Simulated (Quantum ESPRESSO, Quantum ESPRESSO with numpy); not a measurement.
# Strain and the band edges of PbS (Galena)

Wanted: volume and shear deformation potentials of PbS (Galena), with elastic constants from the same runs.

Program: Quantum ESPRESSO 7.5. Level of theory: DFT PBE, scalar-relativistic, plane waves, PseudoDojo norm-conserving pseudopotentials, table sr-pbe-0.4.1-standard. Results are calculated unless marked as measured.

This is a report of a sequence of runs, with most program output left out.

The database entry behind the starting cell differs from later determinations by our own check (about 0.1 % short), so it need not match the best structure at ambient conditions.

## Step 1: The structure

It takes space group Fm-3m (No. 225, cubic). The conventional cell has a = 5.931 Å, b = 5.931 Å, c = 5.931 Å, α = 90.00°, β = 90.00°, γ = 90.00°. Nearest to Pb lie 6 S at 2.97 Å. Nearest to S lie 6 Pb at 2.97 Å. Farther neighbours and most contacts between anions are not listed.

## Step 2: Ground state

The self-consistent density of the unstrained cell, on which its band runs build.

Input file scf.in:

```
&CONTROL
  calculation = 'scf'
  prefix      = 'x'
  outdir      = './tmp'
  pseudo_dir  = './pseudo'
  tprnfor     = .true.
  tstress     = .true.
/
&SYSTEM
  ibrav       = 0
  nat         = 2
  ntyp        = 2
  ecutwfc     = 62.0
  occupations = 'fixed'
  nbnd        = 12
/
&ELECTRONS
  conv_thr         = 1.0d-12
  mixing_beta      = 0.7
  electron_maxstep = 100
/
ATOMIC_SPECIES
 Pb    207.2000  Pb.upf
 S      32.0600  S.upf
CELL_PARAMETERS angstrom
     0.000000000    2.965750000    2.965750000
     2.965750000    0.000000000    2.965750000
     2.965750000    2.965750000    0.000000000
ATOMIC_POSITIONS crystal
 Pb     0.000000000   0.000000000   0.000000000
 S      0.500000000   0.500000000   0.500000000
K_POINTS automatic
 10 10 10 0 0 0
```

Command:

```bash
$ OMP_NUM_THREADS=1 mpirun -n 4 pw.x -nk 4 -in scf.in > scf.out
```

The job ended after 8.3 s (4 MPI ranks of Arm Neoverse V2, shared host; peak memory 0.08 GiB; 33 s of CPU time).

This step gave:

```
free energy                  : -2216.6101 eV
energy per atom              : -1108.3050 eV
volume per atom              : 26.09 Å³
pressure                     : 2.25 GPa
gap on the ground-state mesh : 0.3691 eV
```

At this level the gap is 0.37 eV on the k-mesh of the self-consistent run, which can miss the band edges.

## Step 3: Curvature at the band edges

Central differences along 13 directions give the curvature at each extremum. Two step lengths are used, which the caption names.

Input file bands.in:

```
&CONTROL
  verbosity = 'high'
  calculation = 'bands'
  prefix      = 'x'
  outdir      = './tmp'
  pseudo_dir  = './pseudo'
/
&SYSTEM
  nbnd = 18
  ibrav       = 0
  nat         = 2
  ntyp        = 2
  ecutwfc     = 62.0
  occupations = 'fixed'
/
&ELECTRONS
  diago_full_acc = .true.
  diago_thr_init = 1.0d-9
  conv_thr         = 1.0d-12
  mixing_beta      = 0.7
  electron_maxstep = 100
/
ATOMIC_SPECIES
 Pb    207.2000  Pb.upf
 S      32.0600  S.upf
CELL_PARAMETERS angstrom
     0.000000000    2.965750000    2.965750000
     2.965750000    0.000000000    2.965750000
     2.965750000    2.965750000    0.000000000
ATOMIC_POSITIONS crystal
 Pb     0.000000000   0.000000000   0.000000000
 S      0.500000000   0.500000000   0.500000000
K_POINTS crystal
 106
   0.000000000  0.000000000 -0.500000000 1
   0.000000000  0.018880551 -0.481119449 1
   0.018880551  0.000000000 -0.481119449 1
   0.018880551  0.018880551 -0.500000000 1
   0.013350566  0.013350566 -0.473298869 1
  -0.013350566  0.013350566 -0.500000000 1
   0.013350566  0.026701131 -0.486649434 1
  -0.013350566  0.000000000 -0.486649434 1
      [... 98 more points cut here ...]
```

Command:

```bash
$ OMP_NUM_THREADS=1 mpirun -n 4 pw.x -nk 4 -in bands.in > bands.out
```

Wall time 14 s (4 MPI ranks); peak memory 0.08 GiB; 54 s of CPU time.

This step gave:

| Property | Result |
| --- | --- |
| gap | 0.3691 eV |
| least direct gap at the extrema | 0.3691 eV |

Principal masses from central differences at 0.008 and 0.03 1/Å; none where several bands meet, where no mass tensor could be fitted or where the gap at the point is too small for a parabola; 0.04 and 0.08 1/Å away from Γ, extrapolated to zero step, since the plane-wave count jumps with k. Band extrema:

```csv
band,point,k1,k2,k3,valleys in the zone,degeneracy,E - E_VBM (eV),direct gap there (eV),m1 (m_e),m2 (m_e),m3 (m_e),DOS mass of one valley (m_e),conductivity mass (m_e),non-parabolicity (1/eV)
conduction,L,0,0,0.5,4,1,0.3691,0.3691,0.126,0.157,0.157,0.146,0.145,-
valence,L,0,0,0.5,4,1,0,0.3691,0.119,0.119,0.146,0.127,0.127,1.2
```

The refined gap is 0.369 eV, within a few meV of the value on the ground-state mesh. Spin–orbit coupling is left out, and with these heavy atoms it can move the edges and change the masses.

## Step 4: Ground state of the strained cell: uniform, +1 %

Uniform scaling of the cell gives the volume potentials and the stiffness against it.

The cell differs from the one that the last finished run ended in (a 4.194 → 4.236 Å, b 4.194 → 4.236 Å, c 4.194 → 4.236 Å).

Edit scf.in of step 2 so:

```diff
@@ -17,3 +17,3 @@
 &ELECTRONS
-  conv_thr         = 1.0d-12
+  conv_thr         = 1.0d-10
   mixing_beta      = 0.7
@@ -25,5 +25,5 @@
 CELL_PARAMETERS angstrom
-     0.000000000    2.965750000    2.965750000
-     2.965750000    0.000000000    2.965750000
-     2.965750000    2.965750000    0.000000000
+     0.000000000    2.995407500    2.995407500
+     2.995407500    0.000000000    2.995407500
+     2.995407500    2.995407500    0.000000000
 ATOMIC_POSITIONS crystal
@@ -32,2 +32,2 @@
 K_POINTS automatic
- 10 10 10 0 0 0
+ 8 8 8 0 0 0
```

Command:

```bash
$ OMP_NUM_THREADS=1 mpirun -n 4 pw.x -nk 4 -in scf.in > scf.out
```

Wall time 7.1 s (4 MPI ranks); peak memory 0.28 GiB.

The run ends at a pressure of 0.49 GPa.

## Step 5: Strained cell: uniform, +1 %

The levels at the band extrema in this cell.

Input file bands.in:

```
&CONTROL
  verbosity = 'high'
  calculation = 'bands'
  prefix      = 'x'
  outdir      = './tmp'
  pseudo_dir  = './pseudo'
/
&SYSTEM
  nbnd = 16
  ibrav       = 0
  nat         = 2
  ntyp        = 2
  ecutwfc     = 62.0
  occupations = 'fixed'
/
&ELECTRONS
  diago_full_acc = .true.
  diago_thr_init = 1.0d-9
  conv_thr         = 1.0d-10
  mixing_beta      = 0.7
  electron_maxstep = 100
/
ATOMIC_SPECIES
 Pb    207.2000  Pb.upf
 S      32.0600  S.upf
CELL_PARAMETERS angstrom
     0.000000000    2.995407500    2.995407500
     2.995407500    0.000000000    2.995407500
     2.995407500    2.995407500    0.000000000
ATOMIC_POSITIONS crystal
 Pb     0.000000000   0.000000000   0.000000000
 S      0.500000000   0.500000000   0.500000000
K_POINTS crystal
 8
   0.000000000  0.500000000  0.000000000 1
   0.500000000  0.000000000  0.000000000 1
   0.000000000  0.000000000  0.500000000 1
   0.500000000  0.500000000  0.500000000 1
   0.000000000  0.500000000  0.000000000 1
   0.500000000  0.000000000  0.000000000 1
   0.000000000  0.000000000  0.500000000 1
   0.500000000  0.500000000  0.500000000 1
```

Command:

```bash
$ OMP_NUM_THREADS=1 mpirun -n 4 pw.x -nk 4 -in bands.in > bands.out
```

Wall time 1.9 s (4 MPI ranks); peak memory 0.28 GiB; 7.1 s of CPU time.

From the highest filled level of the list; bands 1 to 10 are filled. Levels at the listed points:

```csv
k1,k2,k3,band 8 (eV),band 9 (eV),band 10 (eV),band 11 (eV),band 12 (eV),band 13 (eV)
0,0.5,0,-1.622,-1.622,0,0.4736,2.054,2.054
0.5,0,0,-1.622,-1.622,0,0.4736,2.054,2.054
0,0,0.5,-1.622,-1.622,0,0.4736,2.054,2.054
0.5,0.5,0.5,-1.622,-1.622,0,0.4736,2.054,2.054
0,0.5,0,-1.622,-1.622,0,0.4736,2.054,2.054
0.5,0,0,-1.622,-1.622,0,0.4736,2.054,2.054
0,0,0.5,-1.622,-1.622,0,0.4736,2.054,2.054
0.5,0.5,0.5,-1.622,-1.622,0,0.4736,2.054,2.054
```

## Step 6: Ground state of the strained cell: uniform, -1 %

The same strain reversed: the difference of the two runs gives the linear term.

The cell differs from the one that the last finished run ended in (a 4.236 → 4.152 Å, b 4.236 → 4.152 Å, c 4.236 → 4.152 Å).

Edit scf.in of step 4 so:

```diff
@@ -25,5 +25,5 @@
 CELL_PARAMETERS angstrom
-     0.000000000    2.995407500    2.995407500
-     2.995407500    0.000000000    2.995407500
-     2.995407500    2.995407500    0.000000000
+     0.000000000    2.936092500    2.936092500
+     2.936092500    0.000000000    2.936092500
+     2.936092500    2.936092500    0.000000000
 ATOMIC_POSITIONS crystal
```

Command:

```bash
$ OMP_NUM_THREADS=1 mpirun -n 4 pw.x -nk 4 -in scf.in > scf.out
```

It took 5.6 s on 4 MPI ranks; peak memory 0.28 GiB.

The run ends at a pressure of 4.25 GPa.

## Step 7: Strained cell: uniform, -1 %

Edit bands.in of step 5 so:

```diff
@@ -26,5 +26,5 @@
 CELL_PARAMETERS angstrom
-     0.000000000    2.995407500    2.995407500
-     2.995407500    0.000000000    2.995407500
-     2.995407500    2.995407500    0.000000000
+     0.000000000    2.936092500    2.936092500
+     2.936092500    0.000000000    2.936092500
+     2.936092500    2.936092500    0.000000000
 ATOMIC_POSITIONS crystal
```

Command:

```bash
$ OMP_NUM_THREADS=1 mpirun -n 4 pw.x -nk 4 -in bands.in > bands.out
```

Wall time 1.4 s (4 MPI ranks); peak memory 0.28 GiB; 5.5 s of CPU time.

From the highest filled level of the list; bands 1 to 10 are filled. Levels at the listed points:

```csv
k1,k2,k3,band 8 (eV),band 9 (eV),band 10 (eV),band 11 (eV),band 12 (eV),band 13 (eV)
0,0.5,0,-1.943,-1.943,0,0.2542,1.855,1.855
0.5,0,0,-1.943,-1.943,0,0.2542,1.855,1.855
0,0,0.5,-1.943,-1.943,0,0.2542,1.855,1.855
0.5,0.5,0.5,-1.943,-1.943,0,0.2542,1.855,1.855
0,0.5,0,-1.943,-1.943,0,0.2542,1.855,1.855
0.5,0,0,-1.943,-1.943,0,0.2542,1.855,1.855
0,0,0.5,-1.943,-1.943,0,0.2542,1.855,1.855
0.5,0.5,0.5,-1.943,-1.943,0,0.2542,1.855,1.855
```

## Step 8: Ground state of the strained cell: along z, +1 %

A stretch along z lowers the symmetry: it can split degenerate edges and shift valleys on the z axis against those on x and y.

The cell differs from the one that the last finished run ended in (a 4.152 → 4.215 Å, b 4.152 → 4.215 Å, c 4.152 → 4.194 Å, γ 60.0 → 59.7°).

Edit scf.in of step 6 so:

```diff
@@ -25,5 +25,5 @@
 CELL_PARAMETERS angstrom
-     0.000000000    2.936092500    2.936092500
-     2.936092500    0.000000000    2.936092500
-     2.936092500    2.936092500    0.000000000
+     0.000000000    2.965750000    2.995407500
+     2.965750000    0.000000000    2.995407500
+     2.965750000    2.965750000    0.000000000
 ATOMIC_POSITIONS crystal
```

Command:

```bash
$ OMP_NUM_THREADS=1 mpirun -n 4 pw.x -nk 4 -in scf.in > scf.out
```

Run time: 9.1 s. Hardware: 4 MPI ranks; peak memory 0.28 GiB.

The run ends at a pressure of 1.65 GPa.

## Step 9: Strained cell: along z, +1 %

Edit bands.in of step 7 so:

```diff
@@ -26,5 +26,5 @@
 CELL_PARAMETERS angstrom
-     0.000000000    2.936092500    2.936092500
-     2.936092500    0.000000000    2.936092500
-     2.936092500    2.936092500    0.000000000
+     0.000000000    2.965750000    2.995407500
+     2.965750000    0.000000000    2.995407500
+     2.965750000    2.965750000    0.000000000
 ATOMIC_POSITIONS crystal
```

Command:

```bash
$ OMP_NUM_THREADS=1 mpirun -n 4 pw.x -nk 4 -in bands.in > bands.out
```

Run time: 1.5 s. Hardware: 4 MPI ranks; peak memory 0.28 GiB.

From the highest filled level of the list; bands 1 to 10 are filled. Levels at the listed points:

```csv
k1,k2,k3,band 8 (eV),band 9 (eV),band 10 (eV),band 11 (eV),band 12 (eV),band 13 (eV)
0,0.5,0,-1.738,-1.717,0,0.4026,1.963,2.021
0.5,0,0,-1.738,-1.717,0,0.4026,1.963,2.021
0,0,0.5,-1.738,-1.717,0,0.4026,1.963,2.021
0.5,0.5,0.5,-1.738,-1.717,0,0.4026,1.963,2.021
0,0.5,0,-1.738,-1.717,0,0.4026,1.963,2.021
0.5,0,0,-1.738,-1.717,0,0.4026,1.963,2.021
0,0,0.5,-1.738,-1.717,0,0.4026,1.963,2.021
0.5,0.5,0.5,-1.738,-1.717,0,0.4026,1.963,2.021
```

## Step 10: Ground state of the strained cell: along z, -1 %

The cell differs from the one that the last finished run ended in (a 4.215 → 4.173 Å, b 4.215 → 4.173 Å, α 60.2 → 59.8°, β 60.2 → 59.8°, γ 59.7 → 60.3°).

Edit scf.in of step 8 so:

```diff
@@ -25,4 +25,4 @@
 CELL_PARAMETERS angstrom
-     0.000000000    2.965750000    2.995407500
-     2.965750000    0.000000000    2.995407500
+     0.000000000    2.965750000    2.936092500
+     2.965750000    0.000000000    2.936092500
      2.965750000    2.965750000    0.000000000
```

Command:

```bash
$ OMP_NUM_THREADS=1 mpirun -n 4 pw.x -nk 4 -in scf.in > scf.out
```

Wall time 9 s (4 MPI ranks); peak memory 0.28 GiB.

The run ends at a pressure of 2.90 GPa.

## Step 11: Strained cell: along z, -1 %

Edit bands.in of step 9 so:

```diff
@@ -26,4 +26,4 @@
 CELL_PARAMETERS angstrom
-     0.000000000    2.965750000    2.995407500
-     2.965750000    0.000000000    2.995407500
+     0.000000000    2.965750000    2.936092500
+     2.965750000    0.000000000    2.936092500
      2.965750000    2.965750000    0.000000000
```

Command:

```bash
$ OMP_NUM_THREADS=1 mpirun -n 4 pw.x -nk 4 -in bands.in > bands.out
```

Wall time 1.5 s (4 MPI ranks); peak memory 0.28 GiB; 5.7 s of CPU time.

From the highest filled level of the list; bands 1 to 10 are filled. Levels at the listed points:

```csv
k1,k2,k3,band 8 (eV),band 9 (eV),band 10 (eV),band 11 (eV),band 12 (eV),band 13 (eV)
0,0.5,0,-1.845,-1.824,0,0.3293,1.894,1.957
0.5,0,0,-1.845,-1.824,0,0.3293,1.894,1.957
0,0,0.5,-1.845,-1.824,0,0.3293,1.894,1.957
0.5,0.5,0.5,-1.845,-1.824,0,0.3293,1.894,1.957
0,0.5,0,-1.845,-1.824,0,0.3293,1.894,1.957
0.5,0,0,-1.845,-1.824,0,0.3293,1.894,1.957
0,0,0.5,-1.845,-1.824,0,0.3293,1.894,1.957
0.5,0.5,0.5,-1.845,-1.824,0,0.3293,1.894,1.957
```

## Step 12: Ground state of the strained cell: shear along [111], +1 %

A shear along [111] gives the trigonal potential and C44.

The cell differs from the one that the last finished run ended in (a 4.173 → 4.237 Å, b 4.173 → 4.237 Å, c 4.194 → 4.237 Å, α 59.8 → 58.7°, β 59.8 → 58.7°, γ 60.3 → 58.7°).

Edit scf.in of step 10 so:

```diff
@@ -25,5 +25,5 @@
 CELL_PARAMETERS angstrom
-     0.000000000    2.965750000    2.936092500
-     2.965750000    0.000000000    2.936092500
-     2.965750000    2.965750000    0.000000000
+     0.059315000    2.995407500    2.995407500
+     2.995407500    0.059315000    2.995407500
+     2.995407500    2.995407500    0.059315000
 ATOMIC_POSITIONS crystal
```

Command:

```bash
$ OMP_NUM_THREADS=1 mpirun -n 4 pw.x -nk 4 -in scf.in > scf.out
```

The job ended after 14 s (4 MPI ranks; peak memory 0.28 GiB).

The run ends at a pressure of 2.24 GPa.

## Step 13: Strained cell: shear along [111], +1 %

Edit bands.in of step 11 so:

```diff
@@ -26,5 +26,5 @@
 CELL_PARAMETERS angstrom
-     0.000000000    2.965750000    2.936092500
-     2.965750000    0.000000000    2.936092500
-     2.965750000    2.965750000    0.000000000
+     0.059315000    2.995407500    2.995407500
+     2.995407500    0.059315000    2.995407500
+     2.995407500    2.995407500    0.059315000
 ATOMIC_POSITIONS crystal
```

Command:

```bash
$ OMP_NUM_THREADS=1 mpirun -n 4 pw.x -nk 4 -in bands.in > bands.out
```

Elapsed: 1.8 s, on 4 MPI ranks; peak memory 0.28 GiB.

From the highest filled level of the list; bands 1 to 10 are filled. Levels at the listed points:

```csv
k1,k2,k3,band 8 (eV),band 9 (eV),band 10 (eV),band 11 (eV),band 12 (eV),band 13 (eV)
0,0.5,0,-1.957,-1.872,-0.1552,0.1871,1.745,1.854
0.5,0,0,-1.957,-1.872,-0.1552,0.1871,1.745,1.854
0,0,0.5,-1.957,-1.872,-0.1552,0.1871,1.745,1.854
0.5,0.5,0.5,-1.817,-1.817,0,0.4127,2.019,2.019
0,0.5,0,-1.957,-1.872,-0.1552,0.1871,1.745,1.854
0.5,0,0,-1.957,-1.872,-0.1552,0.1871,1.745,1.854
0,0,0.5,-1.957,-1.872,-0.1552,0.1871,1.745,1.854
0.5,0.5,0.5,-1.817,-1.817,0,0.4127,2.019,2.019
```

## Step 14: Ground state of the strained cell: shear along [111], -1 %

The opposite sign, so that central differences cancel the even orders.

The cell differs from the one that the last finished run ended in (a 4.237 → 4.153 Å, b 4.237 → 4.153 Å, c 4.237 → 4.153 Å, α 58.7 → 61.3°, β 58.7 → 61.3°, γ 58.7 → 61.3°).

Edit scf.in of step 12 so:

```diff
@@ -25,5 +25,5 @@
 CELL_PARAMETERS angstrom
-     0.059315000    2.995407500    2.995407500
-     2.995407500    0.059315000    2.995407500
-     2.995407500    2.995407500    0.059315000
+    -0.059315000    2.936092500    2.936092500
+     2.936092500   -0.059315000    2.936092500
+     2.936092500    2.936092500   -0.059315000
 ATOMIC_POSITIONS crystal
```

Command:

```bash
$ OMP_NUM_THREADS=1 mpirun -n 4 pw.x -nk 4 -in scf.in > scf.out
```

Elapsed: 10 s, on 4 MPI ranks; peak memory 0.28 GiB.

The run ends at a pressure of 2.24 GPa.

## Step 15: Strained cell: shear along [111], -1 %

Edit bands.in of step 13 so:

```diff
@@ -26,5 +26,5 @@
 CELL_PARAMETERS angstrom
-     0.059315000    2.995407500    2.995407500
-     2.995407500    0.059315000    2.995407500
-     2.995407500    2.995407500    0.059315000
+    -0.059315000    2.936092500    2.936092500
+     2.936092500   -0.059315000    2.936092500
+     2.936092500    2.936092500   -0.059315000
 ATOMIC_POSITIONS crystal
```

Command:

```bash
$ OMP_NUM_THREADS=1 mpirun -n 4 pw.x -nk 4 -in bands.in > bands.out
```

Wall time 1.5 s (4 MPI ranks); peak memory 0.28 GiB; 5.6 s of CPU time.

From the highest filled level of the list; bands 1 to 10 are filled. Levels at the listed points:

```csv
k1,k2,k3,band 8 (eV),band 9 (eV),band 10 (eV),band 11 (eV),band 12 (eV),band 13 (eV)
0,0.5,0,-1.829,-1.751,0,0.3685,1.921,2.059
0.5,0,0,-1.829,-1.751,0,0.3685,1.921,2.059
0,0,0.5,-1.829,-1.751,0,0.3685,1.921,2.059
0.5,0.5,0.5,-1.887,-1.887,-0.1598,0.1766,1.753,1.753
0,0.5,0,-1.829,-1.751,0,0.3685,1.921,2.059
0.5,0,0,-1.829,-1.751,0,0.3685,1.921,2.059
0,0,0.5,-1.829,-1.751,0,0.3685,1.921,2.059
0.5,0.5,0.5,-1.887,-1.887,-0.1598,0.1766,1.753,1.753
```

## Step 16: Deformation potentials

Levels of different cells share no zero. Differences between bands need none; single edges are taken against the potential at the nuclei and a deep semicore band.

This step: DFT PBE, scalar-relativistic, plane waves, PseudoDojo norm-conserving pseudopotentials, table sr-pbe-0.4.1-standard (Quantum ESPRESSO with numpy post-processing).

Numbers from this step:

```yaml
bulk_modulus: 62.6 GPa
conduction_volume_potential: 0.404 eV, from the deepest semicore band
valence_volume_potential: -3.251 eV, from the deepest semicore band
c11: 150.6 GPa
c12: 18.6 GPa
c44: 19.6 GPa
u_of_the_l_valleys: 7.826 eV, Herring-Vogt Xi_u of that conduction valley
effective_acoustic_potentials: 5.47 eV, electrons, as the scattering model takes them: the volume part, with a shear part where a uniaxial potential or b and d were obtained; below cubic symmetry the r.m.s. over the strain directions that were run, each counted once
volume_deformation_potential_of_the_gap: 3.655 eV, dE_gap/dlnV
pressure_coefficient_of_the_gap: -58.4 meV/GPa
```

Central differences at +-0.01; hydro per unit volume strain; trig: xy = yz = xz; mean over a degenerate set; potential at the nuclei: smooth potential under a Gaussian of 0.2 Å, mean over atoms; neither reference gives absolute potentials. Deformation, by row:

```csv
strain,band,point,kx (Å⁻¹),ky (Å⁻¹),kz (Å⁻¹),"dE/d(strain), from the electrostatic potential at the nuclei (eV)",the same from the deepest semicore band (eV),lowest branch less the mean (eV),highest branch less the mean (eV)
hydro,conduction,L,-0.53,0.53,-0.53,-0.21,0.404,-,-
hydro,valence,L,-0.53,0.53,-0.53,-3.865,-3.251,-,-
zz,conduction,L,-0.53,0.53,-0.53,-0.204,0.411,-,-
zz,valence,L,-0.53,0.53,-0.53,-3.869,-3.254,-,-
trig,conduction,L,-0.53,0.53,-0.53,-5.244,-5.223,-,-
trig,conduction,L,-0.53,-0.53,-0.53,15.63,15.65,-,-
trig,valence,L,-0.53,0.53,-0.53,-3.937,-3.916,-,-
trig,valence,L,-0.53,-0.53,-0.53,11.81,11.83,-,-
```

One per cent more volume, by uniform scaling, moves the gap of 0.37 eV by +37 meV.

## Step 17: What came out

```
bulk modulus                            : 62.6 GPa
conduction volume potential             : 0.404 eV, from the deepest semicore band
valence volume potential                : -3.251 eV, from the deepest semicore band
C11                                     : 150.6 GPa
C12                                     : 18.6 GPa
C44                                     : 19.6 GPa
Ξu of the L valleys                     : 7.826 eV, Herring-Vogt Xi_u of that conduction valley
effective acoustic potentials           : 5.47 eV, electrons, as the scattering model takes them: the volume part, with a shear part where a uniaxial potential or b and d were obtained; below cubic symmetry the r.m.s. over the strain directions that were run, each counted once
volume deformation potential of the gap : 3.655 eV, dE_gap/dlnV
pressure coefficient of the gap         : -58.4 meV/GPa
```

In words: The gap changes by 3.65 eV per unit of uniform volume strain, and by -58 meV per GPa of hydrostatic pressure. Uniform shrinking of the cell narrows the gap. A shear along [111] splits the equivalent conduction valleys, which repopulates them and changes the conductivity mass. Differences between bands need no reference. Shifts of a single edge depend on the reference, and neither one used here is absolute. Spin–orbit coupling is left out, which can shift and split bands of the heavier elements.

[Launcher and loader lines and one remark on files are left out of these logs.]

[Logs are printed without paths, hosts, clocks, repeated set-up lines and the standing remarks that a program may print on its own settings, such as how far it seeks lower states.]

[Hosts, paths, dates, database ids (printed as entryN), source tags and the programs' standing remarks are cut or masked in the printed files.]
